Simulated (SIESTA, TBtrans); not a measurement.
# point contact of two Ir(111) tips, apexes (Ir and Ir) 3.09 Å apart as built, 3 x 3 cell (relaxed at zero bias, lead layers held): electron transport, part 3 of 3

The experiment to be met: low-temperature conductance histograms of Rh, Pd, Ir and Pt show a single peak, centred between 1.5 and 2.5 G0, taken as a one-atom contact (Quantum properties of atomic-sized conductors (review, 2002), arXiv cond-mat/0208239). Aim: how much does the transmission of point contact of two Ir(111) tips, apexes (Ir and Ir) 3.09 Å apart as built, 3 x 3 cell (relaxed at zero bias, lead layers held) hang on the level of theory, and what does each level cost? The current runs along the third cell vector; the first and last atoms are layers of the leads.

SIESTA 5.4.2 and TBtrans 5.4.2; PBE, numerical atomic orbitals (SZP), PseudoDojo norm-conserving files converted to PSML; other levels are named step by step (the session's first sound run).

So far, conductance (G₀): step 5 (transmission at zero bias, case PBE, SZP, periodic) 0.727; step 7 (case basis SZ) 0.0173. Also open channels of the lead: step 5 13.2.

## 8. Self-consistent junction, 0 V, case functional LDA

This step: LDA, numerical atomic orbitals (SZP), PseudoDojo norm-conserving files converted to PSML; periodic run of the junction (SIESTA 5.4.2).

Changed here: functional LDA. The functional moves the levels of the channel against the Fermi level. The electrode was run again at this level first.

DEV.fdf reads:

```
SystemLabel DEV
NumberOfAtoms 71
NumberOfSpecies 1
%block ChemicalSpeciesLabel
  1 77 Ir
%endblock ChemicalSpeciesLabel
LatticeConstant 1.0 Ang
%block LatticeVectors
  8.209510 0.000000 0.000000
  4.104755 7.109644 0.000000
  0.000000 0.000000 25.210021
%endblock LatticeVectors
AtomicCoordinatesFormat Ang
%block AtomicCoordinatesAndAtomicSpecies
  0.000000 0.000000 1.117173 1
  1.368252 2.369881 1.117173 1
  2.736503 4.739763 1.117173 1
  2.736503 0.000000 1.117173 1
  4.104755 2.369881 1.117173 1
  5.473006 4.739763 1.117173 1
  5.473006 0.000000 1.117173 1
  6.841258 2.369881 1.117173 1
  8.209510 4.739763 1.117173 1
  1.368252 0.789960 3.351518 1
  2.736503 3.159842 3.351518 1
  4.104755 5.529723 3.351518 1
  4.104755 0.789960 3.351518 1
  5.473006 3.159842 3.351518 1
  6.841258 5.529723 3.351518 1
  6.841258 0.789960 3.351518 1
  8.209510 3.159842 3.351518 1
  9.577761 5.529723 3.351518 1
  2.736503 1.579921 5.585864 1
  4.104755 3.949802 5.585864 1
  5.473006 6.319684 5.585864 1
  5.473006 1.579921 5.585864 1
  6.841258 3.949802 5.585864 1
  8.209510 6.319684 5.585864 1
  8.209510 1.579921 5.585864 1
  9.577761 3.949802 5.585864 1
  10.946013 6.319684 5.585864 1
  5.473252 4.629584 7.608020 1
  4.200575 2.425203 7.607977 1
  6.745964 2.425183 7.608020 1
  5.473445 3.160095 9.575590 1
  5.473716 3.160252 13.407092 1
  5.472975 4.631193 15.380288 1
  4.198720 2.424132 15.380265 1
  6.747218 2.424139 15.380288 1
  2.736503 1.579921 17.389811 1
  4.104755 3.949802 17.389811 1
  5.473006 6.319684 17.389811 1
  5.473006 1.579921 17.389811 1
  6.841258 3.949802 17.389811 1
  8.209510 6.319684 17.389811 1
  8.209510 1.579921 17.389811 1
  9.577761 3.949802 17.389811 1
  10.946013 6.319684 17.389811 1
  0.000000 0.000000 19.624157 1
  1.368252 2.369881 19.624157 1
  2.736503 4.739763 19.624157 1
  2.736503 0.000000 19.624157 1
  4.104755 2.369881 19.624157 1
  5.473006 4.739763 19.624157 1
  5.473006 0.000000 19.624157 1
  6.841258 2.369881 19.624157 1
  8.209510 4.739763 19.624157 1
  1.368252 0.789960 21.858503 1
  2.736503 3.159842 21.858503 1
  4.104755 5.529723 21.858503 1
  4.104755 0.789960 21.858503 1
  5.473006 3.159842 21.858503 1
  6.841258 5.529723 21.858503 1
  6.841258 0.789960 21.858503 1
  8.209510 3.159842 21.858503 1
  9.577761 5.529723 21.858503 1
  2.736503 1.579921 24.092848 1
  4.104755 3.949802 24.092848 1
  5.473006 6.319684 24.092848 1
  5.473006 1.579921 24.092848 1
  6.841258 3.949802 24.092848 1
  8.209510 6.319684 24.092848 1
  8.209510 1.579921 24.092848 1
  9.577761 3.949802 24.092848 1
  10.946013 6.319684 24.092848 1
%endblock AtomicCoordinatesAndAtomicSpecies
XC.Functional LDA
XC.Authors PW92
PAO.BasisSize SZP
PAO.EnergyShift 0.01 Ry
PAO.SplitNorm 0.15
Mesh.Cutoff 250 Ry
ElectronicTemperature 300 K
Spin non-polarized
MaxSCFIterations 200
SCF.MustConverge true
SCF.DM.Tolerance 0.0001
SCF.H.Tolerance 0.001 eV
SCF.Mixer.Method Pulay
SCF.Mixer.Weight 0.05
SCF.Mixer.History 10
WriteMullikenPop 1
%block kgrid.MonkhorstPack
  3 0 0 0.0
  0 3 0 0.0
  0 0 1 0.0
%endblock kgrid.MonkhorstPack
%block TS.Elecs
  Left
  Right
%endblock TS.Elecs
%block TS.Elec.Left
  HS ELEC.TSHS
  chemical-potential Left
  semi-inf-direction -A3
  electrode-position 1
  bulk false
  Eta 0.0001 eV
  Out-of-core true
  tbt.Out-of-core false
%endblock TS.Elec.Left
%block TS.Elec.Right
  HS ELEC.TSHS
  chemical-potential Right
  semi-inf-direction +A3
  electrode-position end -1
  bulk false
  Eta 0.0001 eV
  Out-of-core true
  tbt.Out-of-core false
%endblock TS.Elec.Right
%block TS.ChemPots
  Left
  Right
%endblock TS.ChemPots
%block TS.ChemPot.Left
  mu V/2
  contour.eq
    begin
      C-Left
      T-Left
    end
%endblock TS.ChemPot.Left
%block TS.Contour.C-Left
  part circle
  from -120.0 eV + V/2 to -10 kT + V/2
  points 40
  method g-legendre
%endblock TS.Contour.C-Left
%block TS.Contour.T-Left
  part tail
  from prev to inf
  points 10
  method g-fermi
%endblock TS.Contour.T-Left
%block TS.ChemPot.Right
  mu -V/2
  contour.eq
    begin
      C-Right
      T-Right
    end
%endblock TS.ChemPot.Right
%block TS.Contour.C-Right
  part circle
  from -120.0 eV - V/2 to -10 kT - V/2
  points 40
  method g-legendre
%endblock TS.Contour.C-Right
%block TS.Contour.T-Right
  part tail
  from prev to inf
  points 10
  method g-fermi
%endblock TS.Contour.T-Right
TS.Elecs.Neglect.Principal true
TS.Contours.Eq.Pole 2.5 eV
%block TS.Contours.nEq
  neq
%endblock TS.Contours.nEq
%block TS.Contour.nEq.neq
  part line
  from -|V|/2 - 5 kT to |V|/2 + 5 kT
  delta 0.02 eV
  method mid-rule
%endblock TS.Contour.nEq.neq
SaveElectrostaticPotential true
DM.UseSaveDM true
SolutionMethod diagon
TS.HS.Save true
```

Started as:

```sh
> OMP_NUM_THREADS=1 mpirun -n 4 siesta DEV.fdf > lda.scf0.out
```

Log:

```text
[...]
initatomlists: Number of atoms, orbitals, and projectors:     71   923  2272
siesta: k-grid: Number of k-points = 5
Attempting to read DM from file... Failed...
InitMesh: MESH = 72 x 72 x 240 = 1244160
[...]
iscf     Eharris(eV)        E_KS(eV)     FreeEng(eV)     dDmax    Ef(eV) dHmax(eV)
[...]
scf:   25  -221914.142877  -221914.142866  -221914.323471  0.000201 -1.559834  0.003957
   scf:   26  -221914.142871  -221914.142869  -221914.323475  0.000055 -1.560015  0.001329
   scf:   27  -221914.142873  -221914.142871  -221914.323477  0.000025 -1.560007  0.001160
   scf:   28  -221914.142867  -221914.142869  -221914.323478  0.000047 -1.560123  0.000759
[...]
SCF Convergence by DM+H criterion
max |DM_out - DM_in|         :     0.0000474300
max |H_out - H_in|      (eV) :     0.0007593879
SCF cycle converged after 28 iterations
siesta:         Total = -221914.142869
siesta:         Fermi =      -1.560123
dhscf: Vacuum level (max, mean) =    1.935283    1.225391 eV
Job completed
```

Wall time 3.1 min (4 MPI ranks of Arm Neoverse V2, shared host); peak memory 1.2 GiB.

The largest force on an atom between the electrode layers is 2.8 eV/Å.

## 9. T(E) at 0 V, case functional LDA

This step: LDA, numerical atomic orbitals (SZP), PseudoDojo norm-conserving files converted to PSML; Hamiltonian of the periodic cell between leads' self-energies (TBtrans 5.4.2).

TBT.fdf reads:

```
TS.Voltage 0 eV
TBT.HS DEV.TSHS
%block TBT.k
  4 0 0 0.0
  0 4 0 0.0
  0 0 1 0.0
%endblock TBT.k
%block TBT.Contour.line
  from -0.62 eV to 0.62 eV
  delta 0.04 eV
  method mid-rule
%endblock TBT.Contour.line
TBT.T.Bulk true
TBT.DOS.Gf true
TBT.T.Eig 5
TBT.Elecs.Eta 0.0001 eV
%include DEV.fdf
```

Started as:

```sh
> OMP_NUM_THREADS=1 mpirun -n 4 tbtrans TBT.fdf > lda.tbt0.out
```

Log:

```text
[set-up: chosen lines alone; mixer, timer, moment and ruler lines and repeats of a warning are left out throughout]
                           *  WELCOME TO TBtrans  *
reinit: Reading from file TBT.fdf
reinit: System Label: DEV
tbt: Number of transport k-points = 10
tbt: Electronic temperature (reference)             =  300.0000 K
tbt: No applied bias
tbt:           >> Electrodes <<
tbt: >> Left
tbt:   Chemical shift                               =    0.000000 eV
tbt:   Electronic temperature                       =  300.000000 K
[...]
tbt:   Electronic temperature                       =  300.000000 K
tbt:   Electrode self-energy imaginary Eta          =  0.1000E-03 eV
ts:              >> TBtrans contour <<
 Left principal cell is perfect!
 Right principal cell is perfect!
Region (17): [A]-device
  [ 28 -- 44 ]
  [ 1 -- 27 ]
  [ 28 -- 31 ]
  [ 45 -- 71 ]
  [ 32 -- 44 ]
Region (2): [TRI] device region
tbt: [memory] sum of electrode and sparse: 36.509 MB
tbt: Estimated file size of DEV.TBT.nc: 1.111 MB
[...]
Currents (ensure entire Fermi function window):
Left -> Right, V [V] / I [A]:  0.00000     V /  0.00000     A
Left -> Right, V [V] / P [W]:  0.00000     V /  0.00000     W
```

The job ended after 5.5 min (4 MPI ranks; peak memory 0.44 GiB).

One spin. The transmission by energy, zero at the Fermi level:

| energy (eV) | transmission |
| --- | --- |
| -0.600 | 0.189 |
| -0.560 | 0.236 |
| -0.520 | 0.313 |
| -0.480 | 0.443 |
| -0.440 | 0.500 |
| -0.400 | 0.494 |
| -0.360 | 0.540 |
| -0.320 | 0.582 |
| -0.280 | 0.686 |
| -0.240 | 0.765 |
| -0.200 | 0.790 |
| -0.160 | 0.826 |
| -0.120 | 0.846 |
| -0.080 | 0.829 |
| -0.040 | 0.787 |
| 0.000 | 0.716 |
| 0.040 | 0.673 |
| 0.080 | 0.654 |
| 0.120 | 0.673 |
| 0.160 | 0.735 |
| 0.200 | 0.847 |
| 0.240 | 0.989 |
| 0.280 | 0.982 |
| 0.320 | 0.936 |
| 0.360 | 0.922 |
| 0.400 | 1.04 |
| 0.440 | 1.11 |
| 0.480 | 1.26 |
| 0.520 | 1.47 |
| 0.560 | 1.54 |
| 0.600 | 1.63 |

The conductance is 0.728 G0, within 0.5 % of that of the case PBE, SZP, periodic. The largest eigenchannels at the Fermi level pass 0.70 and 0.012 (means over the transverse mesh).

## 10. The ladder of levels

This step: transmission of one junction over levels of basis, functional and code, with cost (SIESTA post-processed).

The levels are set side by side. They share one geometry, unless a row names other leads, so they differ by the settings that each row names.

Times from shared hosts. Ladder, by row:

| level | program | T at E_F, sum over listed spins | conductance (G0) | r.m.s. of T(E) from the first row | core-minutes, all zero-bias steps |
| --- | --- | --- | --- | --- | --- |
| PBE, SZP, periodic | TBtrans | 0.7167 | 0.7268 | 0 | 38.92 |
| basis SZ | TBtrans | 0.01931 | 0.01733 | 0.8093 | 17.9 |
| functional LDA | TBtrans | 0.7165 | 0.7282 | 0.05019 | 37.21 |

1e-10 stands for smaller values and for energies where a level's lead has no channel. Transmission against energy, zero at the Fermi level:

| energy (eV) | PBE, SZP, periodic | basis SZ | functional LDA |
| --- | --- | --- | --- |
| -0.600 | 0.188 | 0.0175 | 0.189 |
| -0.560 | 0.227 | 0.0153 | 0.236 |
| -0.480 | 0.421 | 0.0167 | 0.443 |
| -0.440 | 0.492 | 0.0159 | 0.500 |
| -0.360 | 0.478 | 0.0135 | 0.540 |
| -0.320 | 0.534 | 0.0131 | 0.582 |
| -0.240 | 0.751 | 0.0122 | 0.765 |
| -0.200 | 0.796 | 0.0120 | 0.790 |
| -0.160 | 0.826 | 0.0121 | 0.826 |
| -0.120 | 0.846 | 0.0128 | 0.846 |
| -0.080 | 0.831 | 0.0140 | 0.829 |
| -0.040 | 0.794 | 0.0162 | 0.787 |
| 0.000 | 0.717 | 0.0193 | 0.716 |
| 0.040 | 0.665 | 0.0160 | 0.673 |
| 0.080 | 0.641 | 0.0178 | 0.654 |
| 0.160 | 0.710 | 0.0337 | 0.735 |
| 0.200 | 0.777 | 0.0446 | 0.847 |
| 0.240 | 0.958 | 0.0553 | 0.989 |
| 0.320 | 0.963 | 0.0771 | 0.936 |
| 0.360 | 0.927 | 0.0907 | 0.922 |
| 0.440 | 1.06 | 0.0704 | 1.11 |
| 0.480 | 1.14 | 0.0550 | 1.26 |
| 0.560 | 1.42 | 0.0306 | 1.54 |
| 0.600 | 1.62 | 0.0246 | 1.63 |

## 11. What came out

```yaml
conductance_pbe_szp_periodic: 0.727 G₀
conductance_basis_sz: 0.0173 G₀
conductance_functional_lda: 0.728 G₀
largest_force_component_left_on_a_free_atom_in_the_relaxation_shown_at_its_settings: 0.0593 eV/Å
```

In words: The conductance is 0.727 G0 by PBE, SZP, periodic and spans 0.0173 (basis SZ) to 0.728 G0 (functional LDA) over the 3 levels of the ladder counted here; side tests aren't counted. So the choice decides the result. Against the experiment, the case PBE, SZP, periodic gives 0.727 G0, which is lower; 0 of the 3 cases fall between 1.5 and 2.5 G0. A histogram averages over many geometries, of which this is one. Among rungs that give a conductance the cost spans 18 to 39 core-minutes on shared hosts, where costs within about 30 % count as alike and the number of cycles enters too; among the ladder's rungs the cheapest within 10 % of the conductance by PBE, SZP, periodic is functional LDA or PBE, SZP, periodic, a match at the Fermi level that need not hold over the whole curve. The lower face lies in the electrode layer itself, so the junction's own Hamiltonian is kept there and the leads enter by their self-energies alone. In the case basis SZ T(E) doesn't run one way near the Fermi level; it lies from 0.014 to 0.019 within 0.08 eV. The transverse mesh and the energy step were not refined, so the conductance is not shown to be converged. After the relaxation the apexes stand 3.83 Å apart. Spin-orbit coupling is left out. Of the session's 11 records, 2 are not shown: repeated electrode runs and relaxations, cycles of the same form as earlier ones, some side tests of settings, or summaries that rest on unsound runs.

[Logs are printed without paths, hosts, clocks, repeated set-up lines and the standing remarks that a program may print on its own settings, such as how far it seeks lower states.]

[Hosts, paths, dates, database ids (printed as entryN), source tags and the programs' standing remarks are cut or masked in the printed files.]

[The hand estimate by Mott's formula is printed only where it lies within 25 % of the full integral.]
